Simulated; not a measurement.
# The substitutional impurity Te_F in MgF2 (P4_2/mnm) at charge +1, part 2 of 2

One charge state (+1) of a substitutional impurity in MgF2 (P4_2/mnm), run in a cell of 72 host atoms with 1 F taken out and 1 Te put in.

Plane-wave PAW DFT, PBEsol; relaxation and single points of a defect supercell at fixed charge in a uniform background.

So far: The structure; Relaxing the atoms, PBEsol.

**3. Levels and charges at this geometry**

Level of this step: plane-wave PAW DFT, PBEsol; single point of a charged defect supercell on the structure relaxed with PBEsol; PAW set soft_1.

Defect states can disperse in a cell of this size, so the energy is taken again at a 2×2×2 shifted mesh, on the relaxed structure. This run also reports how far each state near the gap is spread, and the spin density at the nuclei.

The sampling is now a 2×2×2 shifted mesh.

Input file qp1_M2.point/input.yaml:

```yaml
crystal:
  checkpoint: "../qp1_M2.relax.run"
  host: checkpoint
total_charge: 1
basis:
  ecutwfc: 420
  xc_grid: 2
hamiltonian:
  xc: pbesol
  pseudopotentials: { kind: paw, paw: { folder: soft_1 }, xc_functional: pbe }
kpoints:
  mp_grid: { grid: [2, 2, 2], shift: [0.5, 0.5, 0.5] }
magnetization:
  spin_polarized: true
  initial_magnetization: 2
  spin_locking: { lock_magnetization: hard }
scf:
  occupations: { method: fermi_dirac, width: 0.01 }
  max_iter: 60
output:
  forces: true
  eigenvalues: true
  charged_corrections:
    epsilon: [2.03, 2.03, 2.06]
    static_epsilon: [5.73, 5.73, 4.84]
    defect_position: [0.401731, 0.598269, 0.5]
  eigenstates: { localisation: true }
  populations: true
  efg: {}
  band_densities: [{ bands: [v1, v1] }, { bands: [c1, c1] }]
  write_density: true
  write_potential: true
  volumetric_format: npy
checkpoint:
  read: "../qp1_M2.relax.run"
  write: "../qp1_M2.point.run"
  compress: false
  write_wavefunctions: false
  write_every: 100000
```

Command:

```
$ dft run input.yaml --threads 4 --pin off --max-ram 15073MiB --backend cpu --events-out ev --progress --plain --runs-dir out
```

Numbers of over 12 decimals in the logs are rounded to 6 here.

Log:

```text
[...]
crystal.checkpoint: the structure is that of <dir>, a `relax` run, at its step 19: its result, under pbesol at a charge of 1 e; 72 atoms read, 0 with a starting moment; crystal.structure_sha256 for this input is
Te: output.efg is read without spin–orbit coupling, which moves field gradients at and beside such atoms by some per cent and up to a factor of two; PAW files take it under magnetization.noncollinear and magnetization.spin_orbit
[...]
Crystal: 72 atoms, lattice volume = 791.292 Å³
Basis set: ecut = 420 eV, 15483 PW (Γ), exchange–correlation on 128×128×128 points (8 copies of the dense FFT grid, shifted against one another)
Bands: 365, of which v1, the nominal top of the filled ones, is band 292 counted from 1 (291 counted from 0)
Symmetry: 1 space group operations
[...]
k-points: 4 of 8 (time reversal used)
[...]
Stability of the state it starts from, as read at its close in the collinear treatment: not read negative (Ritz values of 1 − χ₀K, real part plus size of imaginary part, from 1.2 to 1.6, by its mixing steps under no symmetry); [...]
Starting moments: Σ|m| = 2 μB on 72 of 72 sites; this step starts from the density that it was given
[...]
iter 1 solved again at ethr=6.50e-8 eV; its pass at ethr=3.10e-3 eV (dr2=3.80e-4 eV) is discarded
[...]
SCF iter   5: F=-90531.534199 eV  HF=-90531.534199 eV  |F-HF|=6.69e-10  |Δ(HF+E_count)|=   3.23e-9  Δρ=3.27e-7 (↑2.92e-7 ↓3.27e-7)  dr2=1.83e-9  dr2_m=1.68e-10  M=2.000 μB ∫|m|=2.065 μB  ethr=1.23e-12  ⟨swp⟩=7.0  Hψ=15228  notcnv=0
SCF 1 converged in 5 iterations: F = -90531.534199 eV  dr2 = 1.83e-9
[...]
SCF converged after 5 iterations
Magnetization: 2.0000 μB (293.0000 up, 291.0000 down)
Absolute magnetization: 2.0621 μB (∫|ρ↑−ρ↓|, with the PAW one-centre terms)
[...]
Per-site moments (μB) at R_I (Å): [(4.046810665472049e-5, 0.814806), (8.762262095207798e-6, 0.816758), (0.000266729, 0.817976), [... 69 left out ...]
Free energy (F): -90531.534199 eV
[...]
Internal energy: -90531.534199 eV  (E = F + TS)
E sigma→0 (E₀):  -90531.534199 eV
Fermi energy:    6.248249 (↑ 7.955768, ↓ 6.133814) eV
[...]
--- Forces (eV/Å), atoms counted from 1 ---
  atom   1  Mg    -0.00063829     0.00034246     0.00035860
  atom   2  Mg     0.00032271    -0.00001346     0.00005673
  [... 6 atoms left out ...]
  atom   9  F      0.00006453    -0.00007022    -0.00069343
  [... 5 atoms left out ...]
  atom  15  F      0.00030708     0.00034161     0.00045690
  [... 12 atoms left out ...]
  atom  28  Te     0.00080926     0.00481290     0.00264477
  atom  29  F     -0.00323199     0.00033192    -0.00120934
  [... 5 atoms left out ...]
  atom  35  F     -0.00062016     0.00154649    -0.00137634
  [... 12 atoms left out ...]
  atom  48  F      0.00199450     0.00051489    -0.00005688
  [... 13 atoms left out ...]
  atom  62  Mg     0.00216743    -0.00079127    -0.00295348
  [... 2 atoms left out ...]
  atom  65  F      0.00050478     0.00009896     0.00089592
  [... 2 atoms left out ...]
  atom  68  Mg     0.00158214    -0.00013755     0.00229810
  [... 2 atoms left out ...]
  atom  71  F      0.00091554     0.00020557    -0.00045898
  [... 1 atom left out ...]
  max |Σ_I F_I| component: 2.29e-5 eV/Å
--- PAW observables at the nuclei: V_zz in 10²¹ V/m², potentials from the cell's mean, atoms counted from 1 ---
  [... 16 lines on atoms farther from the defect left out ...]
  atom   9  F  V_zz =    -5.058164   η = 0.4044   by run symmetry: allowed
            electrostatic potential = -735.795966 V   contact ρ = 3114.918704 e/Å³   contact ρ_s (e/Å³): all electrons +0.065030, valence +0.082303
  [... 10 lines on atoms farther from the defect left out ...]
  atom  15  F  V_zz =    -5.058457   η = 0.4041   by run symmetry: allowed
[...]
atom  28  Te V_zz =   -85.136619   η = 0.0211   by run symmetry: allowed
[...]
atom  29  F  V_zz =    -5.513371   η = 0.3941   by run symmetry: allowed
[...]
atom  35  F  V_zz =    -5.509339   η = 0.3956   by run symmetry: allowed
[...]
atom  48  F  V_zz =    -5.218638   η = 0.0339   by run symmetry: allowed
[...]
atom  62  Mg V_zz =    +0.793313   η = 0.1910   by run symmetry: allowed
[...]
atom  65  F  V_zz =    -4.786413   η = 0.3415   by run symmetry: allowed
[...]
atom  68  Mg V_zz =    +0.793731   η = 0.1908   by run symmetry: allowed
[...]
atom  71  F  V_zz =    -4.786435   η = 0.3418   by run symmetry: allowed
[...]
F Makov-Payne    = n/a  (the rows are of the electrons' constant alone; dft place-levels tells what screens the charge)
[...]
--- Band table (eV; the first three rows and the last of 8) ---
[...]
[... further k-points left out ...]
--- Löwdin populations: 72 sites ---
  site symbol       q [e]    m [muB]
     0     Mg      8.3428     0.0002
     1     Mg      8.3417     0.0000
  [... 6 atoms left out ...]
     8      F      7.7716     0.0065
  [... 5 atoms left out ...]
    14      F      7.7716     0.0065
  [... 12 atoms left out ...]
    27     Te     15.9493     1.5827
    28      F      7.7110     0.1037
  [... 5 atoms left out ...]
    34      F      7.7111     0.1035
  [... 12 atoms left out ...]
    47      F      7.7726     0.0028
  [... 13 atoms left out ...]
    61     Mg      8.3838     0.0132
  [... 2 atoms left out ...]
    64      F      7.7701     0.0108
  [... 2 atoms left out ...]
    67     Mg      8.3838     0.0132
  [... 2 atoms left out ...]
    70      F      7.7701     0.0108
  [... 1 atom left out ...]
  spilling = 0.004317 (of n_electrons = 584.000000)
--- Band densities, each state counted as filled ---
  window                                       electrons  max residual (eV)  cut levels
  bands: [v1, v1]                    1.000000 + 1.000000             2.5e-4           0
  bands: [c1, c1]                    1.000000 + 1.000000             2.6e-4           0
```

Wall time 3.6 min (4 threads of Arm Neoverse V1, shared host); peak memory 5.3 GiB.

The column dr2 measures how far the density is from self-consistency, as an energy; F and HF (Harris–Foulkes) agree once it is small.

Under PBEsol at a 2×2×2 shifted mesh the largest force component on this structure is 0.00 eV/Å.

From eigenstates.tsv, first k-point; energies on the run's zero. The participation number counts the atoms that a state is spread over, of 72; bands count from 0.

| spin | band | energy (eV) | occupation | participation | largest share on | share |
| --- | --- | --- | --- | --- | --- | --- |
| down | 285 | 2.389 | 1.00 | 18.5 | F3 | 0.11 |
| down | 286 | 2.480 | 1.00 | 16.8 | F41 | 0.15 |
| down | 287 | 2.515 | 1.00 | 20.6 | F57 | 0.11 |
| down | 288 | 2.575 | 1.00 | 6.0 | F35 | 0.32 |
| down | 289 | 2.683 | 1.00 | 17.4 | F29 | 0.14 |
| down | 290 | 5.472 | 1.00 | 3.2 | Te28 | 0.54 |
| down | 291 | 6.796 | 0.00 | 3.0 | Te28 | 0.56 |
| down | 292 | 6.912 | 0.00 | 2.7 | Te28 | 0.60 |
| down | 293 | 10.234 | 0.00 | 64.2 | F17 | 0.03 |
| down | 294 | 11.377 | 0.00 | 54.6 | F11 | 0.04 |
| down | 295 | 11.502 | 0.00 | 57.1 | F18 | 0.03 |
| up | 287 | 2.494 | 1.00 | 21.2 | F57 | 0.11 |
| up | 288 | 2.512 | 1.00 | 7.0 | F35 | 0.28 |
| up | 289 | 2.648 | 1.00 | 22.1 | F29 | 0.09 |
| up | 290 | 5.055 | 1.00 | 3.2 | Te28 | 0.54 |
| up | 291 | 5.625 | 1.00 | 3.1 | Te28 | 0.55 |
| up | 292 | 5.699 | 1.00 | 2.7 | Te28 | 0.59 |
| up | 293 | 10.208 | 0.00 | 64.3 | Mg25 | 0.03 |
| up | 294 | 11.354 | 0.00 | 54.6 | F11 | 0.04 |
| up | 295 | 11.472 | 0.00 | 57.9 | F18 | 0.03 |
| up | 296 | 11.601 | 0.00 | 57.1 | F45 | 0.04 |
| up | 297 | 12.237 | 0.00 | 43.4 | Te28 | 0.06 |

Under PBEsol at the first k-point of a 2×2×2 shifted mesh, the highest filled state is spin up, spread over 3 of 72 atoms, and the lowest empty one, 1.10 eV above it, is spin down, spread over 3 of 72 atoms.

Löwdin populations of the atoms near the centre, and their excess over far atoms of the same element, which can also hold differences between inequivalent host sites (the log counts sites from 0):

| atom | distance from the centre (Å) | electrons | excess |
| --- | --- | --- | --- |
| Te28 | 0.79 | 15.949 | - |
| Mg62 | 2.23 | 8.384 | 0.041 |
| Mg68 | 2.23 | 8.384 | 0.041 |
| F48 | 2.62 | 7.773 | -0.001 |
| F65 | 2.81 | 7.770 | -0.004 |
| F71 | 2.81 | 7.770 | -0.004 |
| F9 | 2.90 | 7.772 | -0.002 |
| F15 | 2.90 | 7.772 | -0.002 |

The largest moments in the atoms' spheres: Te28 0.62, F29 0.10, F35 0.10, F22 0.02, F34 0.02, F27 0.02 μB.

Isotropic hyperfine couplings from the contact spin densities (Fermi contact term with core polarisation, no dipolar part), the largest:

| atom | isotope | distance from the centre (Å) | contact spin density (e/Å³) | A (MHz) |
| --- | --- | --- | --- | --- |
| F29 | 19F | 3.03 | 0.888 | 276.7 |
| F35 | 19F | 3.03 | 0.885 | 276.0 |
| Te28 | 125Te | 0.79 | 1.85 | -195.3 |
| F22 | 19F | 3.04 | 0.253 | 78.9 |
| F34 | 19F | 3.04 | 0.253 | 78.8 |
| F27 | 19F | 3.24 | 0.164 | 51.1 |
| F33 | 19F | 3.25 | 0.163 | 51.0 |
| F71 | 19F | 2.81 | 0.161 | 50.3 |
| F65 | 19F | 2.81 | 0.161 | 50.3 |
| F12 | 19F | 3.41 | 0.154 | 48.1 |

Spin density in the ab plane at fractional z = 0.500, through the centre, with atoms of Mg and F and Te within 0.45 Å of it.

Values in e/Å³, 13 rows by 16 columns, each cell a mean:
```
 0.00  0.00  0.00  0.00  0.00  0.00  0.00  0.00  0.00  0.00  0.00  0.00  0.00  0.00  0.00  0.00
 0.00  0.00  0.00  0.00  0.00  0.00  0.00  0.00  0.00  0.02  0.00  0.00  0.00  0.00  0.00  0.00
 0.00  0.00  0.00  0.00 -0.01  0.00  0.03  0.02  0.00  0.00  0.00  0.00  0.00  0.00  0.00  0.00
 0.00  0.00  0.01  0.03  0.01  0.01  0.10  0.08  0.02  0.00  0.00  0.00  0.00  0.00  0.00  0.00
 0.00  0.00  0.02  0.12  0.12  0.15  0.09  0.10  0.03  0.01  0.00  0.00  0.00  0.00  0.00  0.00
 0.00  0.00  0.02  0.11  0.16  0.03 -0.01  0.03  0.02  0.00  0.00  0.00  0.00  0.00  0.00  0.00
 0.00  0.00  0.00  0.03  0.05  0.02 -0.01  0.00  0.00  0.00  0.00  0.00  0.00  0.00  0.00  0.00
 0.00  0.03  0.02  0.00  0.00  0.00  0.00  0.00  0.00  0.01  0.00  0.00  0.00  0.00  0.00  0.00
 0.00  0.01  0.00  0.00  0.00  0.00  0.00  0.00  0.00  0.00  0.00  0.00  0.00  0.00  0.00  0.00
 0.00  0.00  0.00  0.00  0.00  0.00  0.00  0.00  0.00  0.00  0.00  0.00  0.00  0.00  0.00  0.00
 0.00  0.00  0.00  0.00  0.00  0.00  0.00  0.00  0.00  0.00  0.00  0.00  0.00  0.00  0.00  0.00
 0.00  0.00  0.00  0.00  0.00  0.00  0.00  0.00  0.00  0.00  0.00  0.00  0.00  0.00  0.00  0.00
 0.00  0.00  0.00  0.00  0.00  0.00  0.00  0.00  0.00  0.00  0.00  0.00  0.00  0.00  0.00  0.00
```
Columns run along a (9.3 Å), rows up along b (9.3 Å). Atoms in or near the plane, at fractional coordinates: Mg at (0.25, 0.26), F at (0.41, 0.09), F at (0.09, 0.40), Mg at (0.26, 0.94), Te at (0.33, 0.64), F at (0.07, 0.89), Mg at (0.76, 0.25), F at (0.90, 0.10), F at (0.60, 0.39), Mg at (0.75, 0.74), F at (0.90, 0.60), F at (0.59, 0.90).

Valence density in the ab plane at fractional z = 0.500, through the centre, with atoms of Mg and F and Te within 0.45 Å of it. It is the smooth field of the valence electrons, not physical close to the nuclei.

Values in e/Å³, 13 rows by 16 columns, each cell a mean:
```
 2  4  1  4 17  2  0  0  1  4  2  0  0  0  0  0
 4  8  1  1  4  1  0  0  2  8  3  0  0  0  0  0
 0  1  0  0  0  0  0  0  0  1  0  3  5  0  0  0
 0  0  0  0  1  3  1  0  0  0  0  8 13  1  0  0
 0  0  0  0  5 14  4  0  0  0  0  0  0  1  5  2
 0  0  0  0  1  3  1  0  0  0  0  0  0  2  8  3
 0  1  0  0  0  0  0  0  0  1  0  0  0  0  0  0
 1  9  4  0  0  0  0  0  1  8  4  0  0  0  0  0
 1  3  1  1  2  0  0  0  1  3  2  1  1  0  0  0
 0  0  0  9 16  1  0  0  0  0  0  7 17  1  0  0
 0  0  0  1  1  0  1  1  0  0  0  1  2  1  2  1
 0  0  0  0  0  2  9  4  0  0  0  0  0  2 10  3
 0  0  0  0  1  1  3  1  0  0  0  0  0  1  2  1
```
Columns run along a (9.3 Å), rows up along b (9.3 Å). Atoms in or near the plane, at fractional coordinates: Mg at (0.25, 0.26), F at (0.41, 0.09), F at (0.09, 0.40), Mg at (0.26, 0.94), Te at (0.33, 0.64), F at (0.07, 0.89), Mg at (0.76, 0.25), F at (0.90, 0.10), F at (0.60, 0.39), Mg at (0.75, 0.74), F at (0.90, 0.60), F at (0.59, 0.90).

Electrostatic potential energy in the ab plane at fractional z = 0.500, through the centre, with atoms of Mg and F and Te within 0.45 Å of it. With pseudopotentials it is smooth inside the atoms' cores, unlike the true potential.

Ten even steps from '_' (-60 eV) to '@' (11 eV), each cell a mean:
```
@@####%%%%==____::##@@@@@@@@%%##%%@@@@@@@@@@@@@@@@@@
**----++%%--____..##%%@@@@%%++--==%%@@@@@@@@@@@@@@@@
++::::==%%**::::++%%@@@@@@%%==::--##@@@@@@@@@@@@@@@@
%%++++##@@%%####%%@@@@@@@@@@##++**%%%%%%%%%%@@@@@@@@
@@@@@@@@@@@@@@@@@@@@@@@@@@@@@@@@@@%%++::--##@@@@@@@@
@@@@@@@@@@@@@@%%####%%@@@@@@@@@@@@##..____==%%@@@@@@
@@@@@@@@@@@@##++++++++%%@@@@@@@@@@##::____++%%@@@@@@
@@@@@@@@@@%%++**@@%%==**@@@@@@@@@@%%**==++##%%%%%%@@
@@@@@@@@@@%%++##@@@@++**%%@@@@@@@@@@%%%%%%%%++--==%%
@@@@@@@@@@%%**++##**==##@@@@@@@@@@@@@@@@@@%%==::--**
@@@@@@@@@@@@%%**++++##%%@@@@@@@@@@@@@@@@@@@@**==++%%
@@@@@@@@@@@@@@@@%%%%@@@@@@@@@@@@@@@@@@@@@@@@@@%%%%@@
@@%%####@@@@@@@@@@@@@@@@@@@@%%##%%@@@@@@@@@@@@@@@@@@
@@++--==##@@@@@@@@@@@@@@@@@@++--==##@@@@@@@@@@@@@@@@
%%==::--**@@@@@@@@@@@@@@@@%%==::--**@@@@@@@@@@@@@@@@
@@##++++%%##****%%@@@@@@@@@@##==++%%%%####%%@@@@@@@@
@@@@@@@@%%--__..++%%@@@@@@@@@@@@@@%%++....**%%@@@@@@
@@@@@@@@##..____--%%@@@@@@@@@@@@@@##::____--%%@@@@@@
@@@@@@@@%%--__..++%%@@@@@@@@@@@@@@%%==____==%%@@@@@@
@@@@@@@@@@%%**##%%%%%%%%@@@@@@@@@@%%##****%%%%##%%@@
@@@@@@@@@@@@%%@@%%**--==##@@@@@@@@@@@@%%@@%%++--==##
@@@@@@@@@@@@@@@@%%==::::**@@@@@@@@@@@@@@@@%%==::--**
@@@@@@@@@@@@%%%%%%**--==##@@@@@@@@@@@@@@@@@@##==++%%
@@@@@@@@@@##++++##%%%%%%@@@@@@@@@@@@@@@@@@@@@@@@@@@@
```
Columns run along a (9.3 Å; values clipped at the 3rd and 97th percentile), rows up along b (9.3 Å). Atoms in or near the plane, at fractional coordinates: Mg at (0.25, 0.26), F at (0.41, 0.09), F at (0.09, 0.40), Mg at (0.26, 0.94), Te at (0.33, 0.64), F at (0.07, 0.89), Mg at (0.76, 0.25), F at (0.90, 0.10), F at (0.60, 0.39), Mg at (0.75, 0.74), F at (0.90, 0.60), F at (0.59, 0.90).

**4. Summary of results**

```
charge                                                                 : +1
total moment                                                           : 2.00 μB, locked in the input
energy gained in the first finished relaxation of this state as set up : 10.51 eV, from the randomly displaced start
largest displacement from the ideal sites                              : 1.74 Å
neighbours of Te28                                                     : F 2.49, F 2.49, Mg 2.79, Mg 2.81, Mg 2.81, F 2.86, F 2.87 Å
move of Te28 off its site                                              : 0.79 Å
highest filled state at the first k-point                              : spin up, spread over 3 of 72 atoms
lowest empty state at the first k-point                                : 1.10 eV above it, spin down, spread over 3 of 72 atoms
largest contact hyperfine coupling                                     : 277 MHz (19F, F29)
```

**Reading.** At charge +1 the cell relaxes by 10.51 eV from its start (a figure that depends in part on that start) in its first finished relaxation; after the last one (PBEsol) atoms stand up to 1.74 Å from the ideal sites; at the first k-point the highest filled state is spread over 3 of 72 atoms and the lowest empty one lies 1.10 eV above it. The energy fell by 10.512 eV from the randomly displaced start; against the sites as typed, Mg25 ends farthest off, by 1.74 Å, once the mean shift is taken out. Te28 ends 0.79 Å from where it was put, so the defect's name tells the start alone. Limits: PBEsol makes the gap too small and tends to spread out bound carriers; spin–orbit coupling, which can matter with heavy atoms, is left out.

[Logs are printed without paths, hosts, clocks, repeated set-up lines and the standing remarks that a program may print on its own settings, such as how far it seeks lower states.]

[Hosts, paths, dates, database ids (printed as entryN), source tags and the programs' standing remarks are cut or masked in the printed files.]

[A defect's name tells the site on which it was built; relaxed atoms can leave that site.]

[For some hosts the program warned that the k-mesh of the response run may be too coarse for force constants and the static dielectric constant; such warnings are not shown here.]
